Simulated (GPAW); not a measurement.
# C K ELNES/XANES of TaC (Fm-3m) from DFT, part 3 of 3

Aim: the dependence of the C K near-edge features of TaC (Fm-3m) on volume.

GPAW 26.7.0; X-ray absorption from dipole matrix elements to empty bands, plane-wave PAW LDA.

So far. Step 4 (Spectrum with XCH, C atom 2): The total-energy difference is 286.28 eV. One term is added: -6.67 eV, since the hole is spin-paired here and a spin-polarised one costs that much less in the free atom (computed apart). The photon energy is then 279.61 eV. The functional leaves an error in such absolute values: in the free atom LDA prices this hole 2.9 eV below PBE (computed apart), and PBE is itself good to a few eV. Step 6 (Spectrum with XCH, C atom 2): The scaled spectrum changes by 8 % r.m.s.

The database entry behind the starting cell differs from later determinations by our own check (0.1 to 0.3 % short, probably kX units), so it need not match the best structure at ambient conditions.

## (8) Spectrum with XCH, C atom 2

Shorter bonds are expected to push antibonding states and scattering resonances up, and longer ones down; the cell is scaled to test that.

Changed against the first core-hole run: volume scale from 1 to 1.06.

xas.py

```python
import numpy as np
from ase import Atoms
from ase.parallel import parprint, paropen
from gpaw import GPAW, PW, FermiDirac, Mixer, MixerDif, setup_paths
from gpaw.test import gen
setup_paths.insert(0, '.')
gen('C', name='fch1s', xcname='LDA', corehole=(1, 0, 1), write_xml=True)
from gpaw.mpi import world
world.barrier()

atoms = Atoms('Ta6C6',
    cell=[[2.2665993, 4.53319861, 2.2665993],
     [4.53319861, -2.2665993, -2.2665993],
     [-2.2665993, 4.53319861, -2.2665993]],
    scaled_positions=[[0, 0, 0],
     [0.5, 0.33333333, 0.16666667],
     [0, 0.66666667, 0.33333333],
     [0, 0.33333333, 0.66666667],
     [0.5, 0.66666667, 0.83333333],
     [0.5, 0, 0.5],
     [0.75, 0, 0.75],
     [0.25, 0.33333333, 0.91666667],
     [0.75, 0.66666667, 0.08333333],
     [0.75, 0.33333333, 0.41666667],
     [0.25, 0.66666667, 0.58333333],
     [0.25, 0, 0.25]],
    pbc=True)
atoms.calc = calc = GPAW(legacy_gpaw=True, mode=PW(430), xc='LDA', setups={6: 'fch1s'},
    kpts={'size': (4, 4, 4), 'gamma': True}, occupations=FermiDirac(0.1),
    charge=-1, mixer=Mixer(0.1, 5, 50), maxiter=150,
    convergence={'density': 0.0001}, txt='scf.txt')
energy = atoms.get_potential_energy() + calc.get_reference_energy()
ef = calc.get_fermi_level()
out = dict(energy=energy, fermi=ef, forces=atoms.get_forces().tolist())
parprint(f'all-electron energy {energy:.4f} eV, Fermi level {ef:.4f} eV')
ev = np.array([[calc.get_eigenvalues(k, s) for k in range(len(calc.get_ibz_k_points()))] for s in range(calc.get_number_of_spins())])
out['homo'], out['lumo'], out['counts'] = ev[ev < ef].max(), ev[ev > ef].min(), sorted(set((ev < ef).sum((0, 2)).tolist()))
out['filled'] = (ev[:, 0] < ef).sum(1).tolist()

from ase.units import Ha
from gpaw.xas import dipole_matrix_elements
nb = int(calc.get_number_of_electrons() / 2) + 116
top, nb = nb, nb + 8 + nb // 12
nscf = calc.fixed_density(kpts={'size': (4, 5, 5), 'gamma': True}, nbands=nb,
    convergence={'bands': top, 'eigenstates': 1e-5}, maxiter=60, txt='nscf.txt')
cell = atoms.cell.array
ops = [cell.T @ U.T @ np.linalg.inv(cell.T) for U in nscf.wfs.kd.symmetry.op_scc]
E = np.arange(-6, 34, 0.1)
fwhm = np.interp(E, [4, 25], [0.9, 3.5])
Y, X, zero, highest = 0, 0, 1e9, 1e9
for spin in range(nscf.get_number_of_spins()):
    wfs = nscf.wfs
    A = dipole_matrix_elements(wfs.setups[6])
    eps = np.zeros((wfs.kd.nibzkpts, nb))
    d = np.zeros((3, A.shape[1], wfs.kd.nibzkpts, nb), complex)
    for kpt in wfs.kpt_u:
        if kpt.s == spin and 6 in kpt.P_ani:
            eps[kpt.k] = kpt.eps_n * Ha
            d[:, :, kpt.k] = (kpt.weight * wfs.nspins / 2) ** 0.5 * np.inner(A, kpt.P_ani[6])
    world.sum(eps)
    world.sum(d)
    T = np.einsum('amkn,bmkn->abkn', d, d.conj()).real
    T = sum(np.einsum('ai,ijkn,bj->abkn', R, T, R) for R in ops) / len(ops)
    empty = eps > ef
    zero, highest = min(zero, eps[empty].min()), min(highest, eps[:, top - 1].min())
    lines = [(eps, T, empty)] if spin == 0 else lines + [(eps, T, empty)]
for eps, T, empty in lines:
    f = np.einsum('aakn->akn', T).reshape(3, -1)
    x = eps.ravel() - zero
    w = np.interp(x, E, fwhm) / 2.35482
    g = np.exp(-0.5 * ((E[:, None] - x) / w) ** 2) / (w * (2 * np.pi) ** 0.5)
    Y = Y + (f * empty.ravel()) @ g.T
    X = X + (f * ~empty.ravel()) @ g.T
out.update(E=E.round(2).tolist(), xas=Y.tolist(), xes=X.tolist(), zero=zero, valid=highest - zero, nk=len(eps), nb=nb)
for i in range(0, len(E), 10):
    parprint(f'{E[i]:7.2f}', *(f'{v:10.3e}' for v in Y[:, i]))
import json
with paropen('out.json', 'w') as f:
    json.dump(out, f)
```

Command:

```bash
$ OMP_NUM_THREADS=1 mpirun -n 2 gpaw python xas.py
```

Numbers of over 12 decimals in the logs are rounded to 6 here.

Log:

```text
Input parameters:
  charge: -1
  convergence: {density: 0.0001}
  kpts: {gamma: True,
         size: (4, 4, 4)}
  maxiter: 150
  mixer: {backend: pulay,
          beta: 0.1,
          method: separate,
          nmaxold: 5,
          weight: 50}
  mode: {ecut: 430.0,
         name: pw}
  occupations: {fixmagmom: False,
                name: fermi-dirac,
                width: 0.1}
  setups: {6: fch1s}

Initialize ...

[...]
*p    :     0.211676
*d    :     0.000000
--------------------------------

Diagonalizing with gridspacing h=0.050

state   all-electron     PAW
-------------------------------
2s:      -1.088966    -1.089850
2p:      -0.788324    -0.789871
*d:                   -0.068511
*f:                   -0.014334
-------------------------------
all-electron energy -2549494.0310 eV, Fermi level 13.1123 eV
[...]
32.00  1.034e-04  9.999e-05  1.034e-04
  33.00  8.535e-05  8.500e-05  8.534e-05
[key lines of the parts left out:]
Converged after 19 iterations.
Dipole moment: (0.002459, 0.106994, 0.002459) |e|*Ang
Free energy:   -148.866343
Fermi level: 13.11231
```

Elapsed: 8.6 min, on 2 MPI ranks of Arm Neoverse V1, shared host; peak memory 0.69 GiB.

```tsv
E (eV)	first run	this run
-2.0	0.00	0.00
-1.0	0.01	0.00
0.0	0.52	0.41
1.0	1.13	1.23
2.0	1.51	1.69
3.0	1.82	1.71
4.0	0.86	0.79
5.0	0.79	0.92
6.0	0.90	1.12
7.0	1.29	1.59
8.0	1.67	1.97
9.0	1.97	1.72
10.0	1.54	1.51
11.0	1.50	1.53
12.0	1.34	1.02
13.0	0.89	0.63
14.0	0.58	0.47
15.0	0.44	0.47
16.0	0.44	0.43
17.0	0.38	0.27
18.0	0.24	0.19
19.0	0.19	0.25
20.0	0.26	0.31
21.0	0.31	0.31
22.0	0.31	0.34
23.0	0.34	0.44
24.0	0.45	0.57
25.0	0.55	0.68
26.0	0.66	0.87
27.0	0.83	1.12
28.0	1.08	1.27
29.0	1.24	1.18
30.0	1.19	0.90
31.0	0.94	0.61
32.0	0.66	0.42
```

This run also has another mesh (4×5×5 against 5×5×5), so the 16 % r.m.s. difference can't be laid on the changed setting alone. The highest intensity below 16 eV goes from 8.8 eV (1.99) to 8.2 eV (2.00).

The photon energy of the zero moves by +0.09 eV.

## (9) Reference energy of the supercell

The cell changes for the next run, so it gets a reference energy of its own.

The cell differs from the one that the last finished run ended in (a 5.552 → 5.604 Å, b 5.552 → 5.604 Å, c 5.552 → 5.604 Å).

scf.py

```python
import numpy as np
from ase import Atoms
from ase.parallel import parprint, paropen
from gpaw import GPAW, PW, FermiDirac, Mixer, MixerDif, setup_paths
from gpaw.test import gen
setup_paths.insert(0, '.')
gen('C', name='nch1s', xcname='LDA', corehole=(1, 0, 0), write_xml=True)
from gpaw.mpi import world
world.barrier()

atoms = Atoms('Ta6C6',
    cell=[[2.2877837, 4.57556741, 2.2877837],
     [4.57556741, -2.2877837, -2.2877837],
     [-2.2877837, 4.57556741, -2.2877837]],
    scaled_positions=[[0, 0, 0],
     [0.5, 0.33333333, 0.16666667],
     [0, 0.66666667, 0.33333333],
     [0, 0.33333333, 0.66666667],
     [0.5, 0.66666667, 0.83333333],
     [0.5, 0, 0.5],
     [0.75, 0, 0.75],
     [0.25, 0.33333333, 0.91666667],
     [0.75, 0.66666667, 0.08333333],
     [0.75, 0.33333333, 0.41666667],
     [0.25, 0.66666667, 0.58333333],
     [0.25, 0, 0.25]],
    pbc=True)
atoms.calc = calc = GPAW(legacy_gpaw=True, mode=PW(430), xc='LDA', setups={6: 'nch1s'},
    kpts={'size': (4, 4, 4), 'gamma': True}, occupations=FermiDirac(0.1),
    charge=0, mixer=Mixer(0.1, 5, 50), maxiter=150,
    convergence={'density': 0.0001}, txt='scf.txt')
energy = atoms.get_potential_energy() + calc.get_reference_energy()
ef = calc.get_fermi_level()
out = dict(energy=energy, fermi=ef, forces=atoms.get_forces().tolist())
parprint(f'all-electron energy {energy:.4f} eV, Fermi level {ef:.4f} eV')
ev = np.array([[calc.get_eigenvalues(k, s) for k in range(len(calc.get_ibz_k_points()))] for s in range(calc.get_number_of_spins())])
out['homo'], out['lumo'], out['counts'] = ev[ev < ef].max(), ev[ev > ef].min(), sorted(set((ev < ef).sum((0, 2)).tolist()))
out['filled'] = (ev[:, 0] < ef).sum(1).tolist()
import json
with paropen('out.json', 'w') as f:
    json.dump(out, f)
```

Command:

```bash
$ OMP_NUM_THREADS=1 mpirun -n 2 gpaw python scf.py
```

Log:

```text
Input parameters:
  convergence: {density: 0.0001}
  kpts: {gamma: True,
         size: (4, 4, 4)}
  maxiter: 150
  mixer: {backend: pulay,
          beta: 0.1,
          method: separate,
          nmaxold: 5,
          weight: 50}
  mode: {ecut: 430.0,
         name: pw}
  occupations: {fixmagmom: False,
                name: fermi-dirac,
                width: 0.1}
  setups: {6: nch1s}

Initialize ...

[...]
2s(2) :    -0.501207     1.045313
*s    :     0.498793
2p(2) :    -0.198967     0.954320
*p    :     0.801033
*d    :     0.000000
--------------------------------

Diagonalizing with gridspacing h=0.050

state   all-electron     PAW
-------------------------------
2s:      -0.501207    -0.501829
2p:      -0.198967    -0.199729
*d:                    0.045938
*f:                    0.074849
-------------------------------
all-electron energy -2549779.7086 eV, Fermi level 12.5706 eV
[key lines of the parts left out:]
Converged after 21 iterations.
Dipole moment: (-0.000000, 0.000000, -0.000000) |e|*Ang
Free energy:   -133.034097
Fermi level: 12.57058
```

Wall time 2.6 min (2 MPI ranks); peak memory 0.34 GiB; 5.1 min of CPU time.

Reference energy: -2549779.709 eV with the cores included.

## (10) Spectrum with XCH, C atom 2

Shorter bonds are expected to push antibonding states and scattering resonances up, and longer ones down; the cell is scaled to test that.

Changed against the first core-hole run: volume scale from 1 to 1.09.

xas.py: that of step 8 with these lines changed.

```diff
@@ -11,5 +11,5 @@
 atoms = Atoms('Ta6C6',
-    cell=[[2.2665993, 4.53319861, 2.2665993],
-     [4.53319861, -2.2665993, -2.2665993],
-     [-2.2665993, 4.53319861, -2.2665993]],
+    cell=[[2.2877837, 4.57556741, 2.2877837],
+     [4.57556741, -2.2877837, -2.2877837],
+     [-2.2877837, 4.57556741, -2.2877837]],
     scaled_positions=[[0, 0, 0],
@@ -41,3 +41,3 @@
 from gpaw.xas import dipole_matrix_elements
-nb = int(calc.get_number_of_electrons() / 2) + 116
+nb = int(calc.get_number_of_electrons() / 2) + 118
 top, nb = nb, nb + 8 + nb // 12
```

Command:

```bash
$ OMP_NUM_THREADS=1 mpirun -n 2 gpaw python xas.py
```

Log:

```text
Input parameters:
  charge: -1
  convergence: {density: 0.0001}
  kpts: {gamma: True,
         size: (4, 4, 4)}
  maxiter: 150
  mixer: {backend: pulay,
          beta: 0.1,
          method: separate,
          nmaxold: 5,
          weight: 50}
  mode: {ecut: 430.0,
         name: pw}
  occupations: {fixmagmom: False,
                name: fermi-dirac,
                width: 0.1}
  setups: {6: fch1s}

Initialize ...

[...]
*p    :     0.211676
*d    :     0.000000
--------------------------------

Diagonalizing with gridspacing h=0.050

state   all-electron     PAW
-------------------------------
2s:      -1.088966    -1.089850
2p:      -0.788324    -0.789871
*d:                   -0.068511
*f:                   -0.014334
-------------------------------
all-electron energy -2549493.2944 eV, Fermi level 12.6839 eV
[...]
32.00  8.899e-05  8.752e-05  8.899e-05
  33.00  8.363e-05  8.496e-05  8.363e-05
[key lines of the parts left out:]
Converged after 21 iterations.
Dipole moment: (0.003352, 0.106662, 0.003352) |e|*Ang
Free energy:   -148.131914
Fermi level: 12.68393
```

Elapsed: 9 min, on 2 MPI ranks; peak memory 0.71 GiB.

```tsv
E (eV)	first run	this run
-2.0	0.00	0.00
-1.0	0.01	0.00
0.0	0.52	0.43
1.0	1.13	1.26
2.0	1.51	1.77
3.0	1.82	1.61
4.0	0.86	0.83
5.0	0.79	0.97
6.0	0.90	1.29
7.0	1.29	1.70
8.0	1.67	2.01
9.0	1.97	1.59
10.0	1.54	1.58
11.0	1.50	1.44
12.0	1.34	0.86
13.0	0.89	0.55
14.0	0.58	0.47
15.0	0.44	0.48
16.0	0.44	0.39
17.0	0.38	0.23
18.0	0.24	0.20
19.0	0.19	0.28
20.0	0.26	0.32
21.0	0.31	0.31
22.0	0.31	0.38
23.0	0.34	0.50
24.0	0.45	0.63
25.0	0.55	0.77
26.0	0.66	0.99
27.0	0.83	1.22
28.0	1.08	1.26
29.0	1.24	1.05
30.0	1.19	0.73
31.0	0.94	0.48
32.0	0.66	0.36
```

This run also has another mesh (4×5×5 against 5×5×5), so part of the 22 % r.m.s. difference comes from the mesh. The highest intensity below 16 eV goes from 8.8 eV (1.99) to 8.0 eV (2.01).

The photon energy of the zero moves by +0.13 eV.

## (11) The volumes side by side

```tsv
volume	nearest distance (Å)	shift of the zero (eV)	maximum 1 (eV above own zero)	maximum 2 (eV above own zero)	maximum 3 (eV above own zero)
0.97	2.201	-0.05	3.1	9.2	11.6
1	2.223	+0.00	2.9	8.8	11.3
1.06	2.267	+0.09	2.6	8.2	10.6
1.09	2.288	+0.13	2.5	8.0	10.3
```

The curves, each shifted by its zero's change so that they share one photon-energy axis, counted from the zero at V × 1:

```tsv
E (eV)	V × 0.97	V × 1	V × 1.06	V × 1.09
-2.0	0.00	0.00	0.00	0.00
-1.0	0.01	0.01	0.00	0.00
0.0	0.56	0.52	0.32	0.31
1.0	1.10	1.13	1.20	1.21
2.0	1.46	1.51	1.64	1.69
3.0	1.80	1.82	1.79	1.75
4.0	0.95	0.86	0.80	0.82
5.0	0.75	0.79	0.91	0.96
6.0	0.82	0.90	1.08	1.21
7.0	1.16	1.29	1.56	1.66
8.0	1.50	1.67	1.94	2.01
9.0	1.96	1.97	1.77	1.65
10.0	1.67	1.54	1.50	1.55
11.0	1.43	1.50	1.55	1.50
12.0	1.41	1.34	1.07	0.93
13.0	1.02	0.89	0.65	0.58
14.0	0.68	0.58	0.47	0.47
15.0	0.46	0.44	0.47	0.48
16.0	0.42	0.44	0.44	0.41
17.0	0.40	0.38	0.29	0.24
18.0	0.28	0.24	0.19	0.20
19.0	0.19	0.19	0.24	0.27
20.0	0.23	0.26	0.31	0.32
21.0	0.29	0.31	0.31	0.31
22.0	0.31	0.31	0.33	0.36
23.0	0.32	0.34	0.43	0.49
24.0	0.39	0.45	0.56	0.61
25.0	0.50	0.55	0.67	0.74
26.0	0.59	0.66	0.85	0.96
27.0	0.72	0.83	1.10	1.20
28.0	0.93	1.08	1.26	1.27
29.0	1.16	1.24	1.20	1.09
30.0	1.23	1.19	0.93	0.77
31.0	1.09	0.94	0.63	0.51
32.0	0.82	0.66	0.43	0.37
```

## (12) Summary of results

- absorber and edge: C K, atom 2 of the ground-state input (counted from 1)
- surroundings: 6 Ta at 2.22 Å (octahedral, site symmetry m-3m)
- highest intensity below 16 eV: 8.8 eV above the zero, height 1.99
- photon energy of the zero, with the added terms: 279.6 eV (raw 286.3 eV; LDA puts this hole about 3 eV below PBE, itself good to a few eV)

From V × 0.97 to V × 1.09 the nearest distance grows by 0.087 Å and the zero moves by +0.18 eV. Above their own zero, the maxima move from 3.1 to 2.5 eV, from 9.2 to 8.0 eV and from 11.6 to 10.3 eV. The meshes differ between volumes, which adds to the changes. The C K edge of atom 2, with 6 Ta at 2.22 Å (octahedral, site symmetry m-3m), has its highest intensity of the first 16 eV at 8.8 eV above the zero, near 288 eV in photon energy (LDA puts this hole about 3 eV below PBE, itself good to a few eV), 2.0 times the mean level of the first 20 eV (Gaussian full width 0.9 eV up to 4 eV, rising linearly to 3.5 eV at 25 eV). The holes are only 5.4 Å apart, so the shape is probably not converged with cell size; no larger cell was run here. The mesh is coarse (0.28 Å⁻¹ between points), so small maxima may be mesh ripples. Lifetime broadening is put in by hand, and intensities beyond about 20 eV depend on it and on the partial waves; weight that the partial waves miss at high energy is lost. The structure is a published determination, not relaxed.

[Banner, clock and machine lines of the logs are left out without a mark of their own.]

[Logs are printed without paths, hosts, clocks, repeated set-up lines and the standing remarks that a program may print on its own settings, such as how far it seeks lower states.]

[Hosts, paths, dates, database ids (printed as entryN), source tags and the programs' standing remarks are cut or masked in the printed files.]

[Lists of maxima count a maximum above −3 eV only where it reaches 4 % of the highest in the window and stands out from its surroundings by 2 % of it (1.5 % where it reaches 55 %); shoulders and weaker maxima are passed over, and of the rest the first, up to two pre-edge ones and the few strongest are named.]
